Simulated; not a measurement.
## What other settings do to the phonons of AlN (P6_3/mmc)

Wanted: the effect of changed and faulty phonon settings on AlN (P6_3/mmc).

Calculated with an electronic-structure code; DFT LDA, scalar-relativistic, plane waves, PAW; PAW set soft_1.

## Step 1: Starting point

Symmetry: P6_3/mmc, No. 194, hexagonal system. The conventional cell has a = 3.276 Å, b = 3.276 Å, c = 4.101 Å, α = 90.00°, β = 90.00°, γ = 120.00°. Nearest to Al lie 5 N at 1.89 to 2.05 Å. Nearest to N lie 5 Al at 1.89 to 2.05 Å. Farther neighbours and most contacts between anions are not listed.

As a file:

```
Al N
1.0
     3.27568    0.00000    0.00000
    -1.63784    2.83682    0.00000
     0.00000    0.00000    4.10063
Al N
2 2
Direct
  0.33333 0.66667 0.75000
  0.66667 0.33333 0.25000
  0.33333 0.66667 0.25000
  0.66667 0.33333 0.75000
```

## Step 2: Zone-centre response

The cell comes from relaxations at this level that are not shown. The zone centre comes first: it holds the modes that light can see, as far as symmetry allows. The response to a homogeneous field gives the Born charges and the dielectric tensor, and its change with displacement the Raman tensors.

input.yaml

```yaml
crystal:
  lattice:
    - [3.2756806184, 0.0, 0.0]
    - [-1.6378403092, 2.8368226302, 0.0]
    - [0.0, 0.0, 4.1006263668]
  atoms:
    - { symbol: Al, position: [0.3333333333, 0.6666666667, 0.75] }
    - { symbol: Al, position: [0.6666666667, 0.3333333333, 0.25] }
    - { symbol: "N", position: [0.3333333333, 0.6666666667, 0.25] }
    - { symbol: "N", position: [0.6666666667, 0.3333333333, 0.75] }
kpoints:
  mp_grid: { grid: [9, 9, 8] }
hamiltonian:
  xc: lda
  pseudopotentials: { kind: paw, paw: { folder: soft_1 }, xc_functional: pbe }
scf:
  occupations: { method: fixed }
output:
  eigenvalues: true
phonons:
  method: dfpt
  dielectric: true
  rigid_motions: translations
  raman: true
```

Command:

```sh
$ dft run input.yaml --threads 4 --pin off --max-ram 10240MiB --backend cpu --events-out ev --progress --plain --runs-dir out
```

Numbers of over 12 decimals in the logs are rounded to 6 here.

What it wrote:

```text
Engine: dft, aarch64-unknown-linux-gnu
Pseudopotentials: kind: paw
Pseudopotential: Al, paw, valence charge 3, recommended cutoff 420 eV (normal), soft_1/Al.paw
Pseudopotential: N, paw, valence charge 5, recommended cutoff 420 eV (normal), soft_1/N.paw
Functional definition: SPW92
  exchange = slater_x
  correlation = pw_c
Crystal: 4 atoms, lattice volume = 38.105 Å³
Basis set: ecut = 420 eV, 745 PW (Γ), exchange–correlation on 48×48×60 points (8 copies of the dense FFT grid, shifted against one another)
Bands: 12, of which v1, the nominal top of the filled ones, is band 8 counted from 1 (7 counted from 0)
Symmetry: 24 space group operations
k-points: 185 of 648 (irreducible under 2 space group operations, time reversal used)
Non-local potential: Al, projectors of the file, l = 0: 2, l = 1: 2, l = 2: 1
Non-local potential: N, projectors of the file, l = 0: 2, l = 1: 2, l = 2: 1
PAW form: soft (Blöchl's): semilocal exchange-correlation on the pseudo side does not see the compensation charge
PAW frozen core: Al, regenerated for the run's functional, and the local potential with it (the file was generated under x = pbe(κ = 0.804, μ = 0.219515), c = pbe(β = 0.066725))
PAW frozen core: N, regenerated for the run's functional, and the local potential with it (the file was generated under x = pbe(κ = 0.804, μ = 0.219515), c = pbe(β = 0.066725))
PAW one-centre angular grid: Al, 110 points (default); XC on 64 Gauss nodes
PAW one-centre angular grid: N, 110 points (default); XC on 64 Gauss nodes
Initial density: superposition of atomic densities (chi_scale 0.1, normalization cell, long waves kept (reshape's long-wave potential 0.00 eV rms))
Initial wavefunctions: pseudopotential atomic-orbital guess
Functional: x = slater, c = lda
SCF iter   1: F=—  HF=-1782.321068 eV  |F-HF|=—  |Δ(HF+E_count)|=         —  Δρ=1.38e-1  dr2=8.69e0  ethr=3.10e-3  ⟨swp⟩=4.8  Hψ=11848  notcnv=0  defer=164
preconditioner: auto → none  [insulator: Δε(μ)=5.320 eV  Ē_g=14.966 eV  n_scr=8 (ndim 8)  ℏωp=24.1 eV  f_vac=0.000  ε∞_Penn≈3.6]
SCF iter   2: F=—  HF=-1779.747760 eV  |F-HF|=—  |Δ(HF+E_count)|=    2.57e0  Δρ=7.20e-2  dr2=1.14e0  ethr=3.10e-3  ⟨swp⟩=3.1  Hψ=6579  notcnv=0  defer=345
SCF iter   3: F=—  HF=-1779.390872 eV  |F-HF|=—  |Δ(HF+E_count)|=   3.57e-1  Δρ=2.10e-2  dr2=9.08e-2  ethr=3.10e-3  ⟨swp⟩=2.6  Hψ=5346  notcnv=0  defer=364
SCF iter   4: F=—  HF=-1779.353091 eV  |F-HF|=—  |Δ(HF+E_count)|=   3.78e-2  Δρ=7.28e-4  dr2=9.29e-5  ethr=5.68e-4  ⟨swp⟩=2.0  Hψ=2590  notcnv=0  defer=368
SCF iter   5: F=—  HF=-1779.352993 eV  |F-HF|=—  |Δ(HF+E_count)|=   9.81e-5  Δρ=1.83e-4  dr2=6.92e-6  ethr=5.81e-7  ⟨swp⟩=2.0  Hψ=3698  notcnv=0  defer=370
SCF iter   6: F=—  HF=-1779.352991 eV  |F-HF|=—  |Δ(HF+E_count)|=   2.15e-6  Δρ=2.12e-5  dr2=5.38e-8  ethr=4.32e-8  ⟨swp⟩=2.0  Hψ=3310  notcnv=0  defer=26
SCF iter   7: F=—  HF=-1779.352991 eV  |F-HF|=—  |Δ(HF+E_count)|=   8.22e-8  Δρ=8.49e-7  dr2=1.31e-10  ethr=3.36e-10  ⟨swp⟩=2.0  Hψ=3732  notcnv=0  defer=4
SCF iter   8: F=-1779.352991 eV  HF=-1779.352991 eV  |F-HF|=2.27e-13  |Δ(HF+E_count)|=  3.82e-11  Δρ=5.44e-8  dr2=9.75e-13  ethr=1.00e-12  ⟨swp⟩=6.4  Hψ=12735  notcnv=0
SCF 1 converged in 8 iterations: F = -1779.352991 eV  dr2 = 9.75e-13
  greatest PAW one-centre occupation: 0.784 electrons in one spin orbital (limit 2), on the N atom at site 3 (counted from 0), in its partial waves of l = 0
NSCF: frozen V_eff on 4 k-points
DFPT response loops at Γ: preconditioner auto → none (the input reference at scf.mixing.eps_inf says where Resta's filter doesn't serve); β = 0.50; Broyden in place of MSR1
── the response to a field inside a basis, on 10×10×8 k-points: an SCF that follows is theirs, and a resumed run solves both again ──
Bands: 9, of which v1, the nominal top of the filled ones, is band 8 counted from 1 (7 counted from 0)
k-points: 120
Initial density: handed on by an earlier stage of this run
Initial wavefunctions: pseudopotential atomic-orbital guess (no wavefunctions were taken with the density)
Eigensolver: Dense (120 Hₖ)
SCF iter   1: F=—  HF=-1779.354618 eV  |F-HF|=—  |Δ(HF+E_count)|=         —  Δρ=3.59e-4  dr2=6.84e-6  ethr=1.00e-1
preconditioner: auto → none  [insulator: Δε(μ)=3.886 eV  Ē_g=11.669 eV  n_scr=8 (ndim 8)  ℏωp=24.1 eV  f_vac=0.000  ε∞_Penn≈5.3]
SCF iter   2: F=—  HF=-1779.354618 eV  |F-HF|=—  |Δ(HF+E_count)|=   3.77e-7  Δρ=1.73e-4  dr2=1.91e-6  ethr=4.27e-8
SCF iter   3: F=—  HF=-1779.354619 eV  |F-HF|=—  |Δ(HF+E_count)|=   5.69e-7  Δρ=5.76e-5  dr2=6.79e-7  ethr=1.19e-8
SCF iter   4: F=—  HF=-1779.354619 eV  |F-HF|=—  |Δ(HF+E_count)|=   1.81e-7  Δρ=4.60e-6  dr2=2.33e-9  ethr=4.25e-9
SCF iter   5: F=-1779.354619 eV  HF=-1779.354619 eV  |F-HF|=2.27e-13  |Δ(HF+E_count)|=  1.64e-10  Δρ=7.41e-8  dr2=6.71e-13  ethr=1.46e-11
SCF 1 converged in 5 iterations: F = -1779.354619 eV  dr2 = 6.71e-13
DFPT response loops at Γ: mixed as the last ones told, above
DFPT response loops at Γ: mixed as the last ones told, above
SCF converged after 8 iterations
Free energy (F): -1779.352991 eV
Harris-Foulkes:  -1779.352991 eV  (|F-HF|=2.27e-13)
Internal energy: -1779.352991 eV  (E = F + TS)
E sigma→0 (E₀):  -1779.352991 eV
Fermi energy:    9.192620 eV
--- Per-component energies (eV) ---
  E_band       = 42.533393
  E_kinetic    = 317.720351
  E_local      = -400.829233  (includes V_loc(G=0)·N_el)
  E_nonlocal   = 92.160716
  E_hartree    = 150.021191
  E_xc         = -197.708184
  E_vxc        = -215.648863  (∫ρ·V_xc dr)
  E_paw        = -1129.014890  (= ΣΔE_a)
  E_vpaw       = -50.913706  (= ΣTr[D̂ρ^β])
  E_aug_tail   = 0.001752  (compensation charges beyond the density's cutoff)
  E_ewald      = -611.976215
  E_core_change = 0.271521  (= ΣΔE_core)
  E_smearing   = -0.000000  (= −TS)
  E_closure    = 0.000000  (closes the sum)
  Σ components = -1779.352991   (vs F -1779.352991, Δ=0.00e0)
--- Band table (eV; the first three rows and the last of 185) ---
  k-point 0: bands = [... 4 lower, 5.8040, 7.5577, 7.5577, 9.1926, 12.8120, 13.7930, 17.4625, 17.4625]
  k-point 1: bands = [... 4 lower, 5.8640, 7.4861, 7.4861, 8.7775, 13.1431, 13.9731, 17.3252, 17.3252]
  k-point 2: bands = [... 4 lower, 6.0381, 7.2822, 7.2822, 7.8241, 13.8510, 14.4482, 17.1577, 17.1577]
  k-point 184: bands = [... 4 lower, 4.9130, 4.9130, 7.9934, 7.9934, 15.1142, 15.1142, 18.6744, 18.6744]
--- Phonons (Γ-DFPT): 4 representative perturbations + reference, on 185 of 648 k-points (Σ response iterations 12) ---
  k mesh reduced under 2 symmetry operations, with k and −k counted as one. Each operation leaves every solved perturbation unchanged. A smaller set is not considered because the run solves the response to a homogeneous field
  ASR residual: 2.364e-5 → 0.000e0 eV/Å²; symmetrization residual: 1.085e-6 eV/Å²
  ASR residual per site (eV/Å²): 7.75e-6 7.75e-6 2.36e-5 2.36e-5
  Γ frequencies (cm⁻¹): 0.00 0.00 0.00 285.84 338.09 338.09 417.61 685.93 685.93 687.60 701.76 701.76
  ε∞ (high-frequency dielectric tensor):
        4.438110     0.000000     0.000000
        0.000000     4.438110     0.000000
        0.000000     0.000000     4.840421
  ε⁰ (static dielectric tensor: ions relaxed, cell fixed):
        8.253981    -0.000000     0.000000
       -0.000000     8.253981    -0.000000
        0.000000    -0.000000    37.999223
  ε⁰ − ε∞ (ionic part):
        3.815871    -0.000000     0.000000
       -0.000000     3.815871    -0.000000
        0.000000    -0.000000    33.158801
  softest optical mode at Γ: 285.84 cm⁻¹; the repairs (sum rule, projections) moved no ω² at Γ by more than (0.84 cm⁻¹)²
  Born effective charges Z* (e; rows j = field, columns β = displacement):
    site 0:
         2.53174   -0.00000    0.00000
         0.00000    2.53174    0.00000
         0.00000    0.00000    3.11006
    site 1:
         2.53174    0.00000    0.00000
         0.00000    2.53174    0.00000
         0.00000    0.00000    3.11006
    site 2:
        -2.53174    0.00000   -0.00000
        -0.00000   -2.53174   -0.00000
        -0.00000   -0.00000   -3.11006
    site 3:
        -2.53174    0.00000   -0.00000
        -0.00000   -2.53174   -0.00000
        -0.00000   -0.00000   -3.11006
  Z* charge neutrality: 1.305e-4 e pre-enforcement
  solved inside a basis spanned on kpoints, on 10×10×8 k-points transformed towards the longest dipole: ε∞ is read to err by 1.3e-2, Z* by 1.1e-2 e (field_mesh: kpoints solves on kpoints); Z* is corrected for what the basis lacks
  Raman tensors (in the event stream and the table raman_tensors.tsv): an entry may err by 2.1e-3 Å², one of the second-order susceptibility by 2.7e-21 pm/V (basis, points and sum rule); their sum over the sites missed zero by 4.441e-16 Å² ahead of its enforcement
  optical modes at Γ without the LO–TO term, one row a degenerate level:
      ω (cm⁻¹)  modes    IR ((D/Å)²/amu)  static Raman (Å⁴/amu)  depolarisation
        285.84      1            48.4040                 0.0000               —
        338.09      2             0.0000                 0.3570           0.750
        417.61      1             0.0000                 0.0000               —
        685.93      2            64.1520                 0.0000               —
        687.60      1             0.0000                 0.0000               —
        701.76      2             0.0000                15.7735           0.750
  optical modes at Γ + LO–TO along q̂ = [1.0000, 0.0000, 0.0000]:
      ω (cm⁻¹)  modes    IR ((D/Å)²/amu)  static Raman (Å⁴/amu)  depolarisation
        285.84      1            48.4040                 0.0000               —
        338.09      2             0.0000                 0.3570           0.750
        417.61      1             0.0000                 0.0000               —
        685.93      1            32.0760                 0.0000               —
        687.60      1             0.0000                 0.0000               —
        701.76      2             0.0000                15.7735           0.750
        935.44      1            32.0760                 0.0000               —
  optical modes at Γ + LO–TO along q̂ = [0.0000, 1.0000, 0.0000]:
      ω (cm⁻¹)  modes    IR ((D/Å)²/amu)  static Raman (Å⁴/amu)  depolarisation
        285.84      1            48.4040                 0.0000               —
        338.09      2             0.0000                 0.3570           0.750
        417.61      1             0.0000                 0.0000               —
        685.93      1            32.0760                 0.0000               —
        687.60      1             0.0000                 0.0000               —
        701.76      2             0.0000                15.7735           0.750
        935.44      1            32.0760                 0.0000               —
  optical modes at Γ + LO–TO along q̂ = [0.0000, 0.0000, 1.0000]:
      ω (cm⁻¹)  modes    IR ((D/Å)²/amu)  static Raman (Å⁴/amu)  depolarisation
        338.09      2             0.0000                 0.3570           0.750
        417.61      1             0.0000                 0.0000               —
        685.93      2            64.1520                 0.0000               —
        687.60      1             0.0000                 0.0000               —
        701.76      2             0.0000                15.7735           0.750
        800.89      1            48.4040                 0.0000               —
```

The job ended after 90 s (4 threads of Arm Neoverse V1, shared host; peak memory 1.1 GiB; 5.9 min of CPU time).

This step gave:

```
gap on the k-mesh                                       : 3.619 eV
volume per atom                                         : 9.526 Å³
sum-rule residual before enforcement                    : 2.36e-5 eV/Å²
miss of the charge sum rule                             : 1.31e-4 e
estimated error of the dielectric tensor                : 0.01274
estimated error of the Born charges                     : 0.01053 e
point group                                             : 6/mmm
highest optical mode at the zone centre (no LO-TO term) : 701.8 cm⁻¹
lowest optical zone-centre mode                         : 285.8 cm⁻¹
mean high-frequency dielectric constant                 : 4.572
largest Born charge (third of the trace)                : 2.725 e
mean static dielectric constant                         : 18.17
top of the zone-centre spectrum with the field          : 935.4 cm⁻¹
```

Without the LO-TO term. Patterns of degenerate modes are one choice out of their space. The modes at Γ (shares of kinetic energy by element, %):

```
mode  frequency (cm⁻¹)  symmetry  Al %  N %
   1               0.0  acoustic    66   34
   2               0.0  acoustic    66   34
   3               0.0  acoustic    66   34
   4             285.8       A2u    34   66
   5             338.1       E2g    79   21
   6             338.1       E2g    79   21
   7             417.6       B1g   100    0
   8             685.9       E1u    34   66
   9             685.9       E1u    34   66
  10             687.6       B1g     0  100
  11             701.8       E2g    21   79
  12             701.8       E2g    21   79
```

Displacements in mode 4 (285.8 cm⁻¹), the largest set to 1:
```
Al1  0.00  0.00 -0.52
Al2  0.00  0.00 -0.52
N3   0.00  0.00  1.00
N4   0.00  0.00  1.00
```

Displacements in mode 11 (701.8 cm⁻¹), the largest set to 1:
```
Al1 -0.37  0.00  0.00
Al2  0.37  0.00  0.00
N3  -1.00  0.00  0.00
N4   1.00  0.00  0.00
```

Before it was imposed, the acoustic sum rule was missed by 2.4e-5 eV/Å² and the charge sum rule by 1.3e-4 e. Small misses are needed for a sound result but don't prove that mesh and cutoff are converged. The lowest optical mode is real, 286 cm⁻¹.

[end of part 1 of 3]

[Logs are printed without paths, hosts, clocks, repeated set-up lines and the standing remarks that a program may print on its own settings, such as how far it seeks lower states.]

[Hosts, paths, dates, database ids (printed as entryN), source tags and the programs' standing remarks are cut or masked in the printed files.]
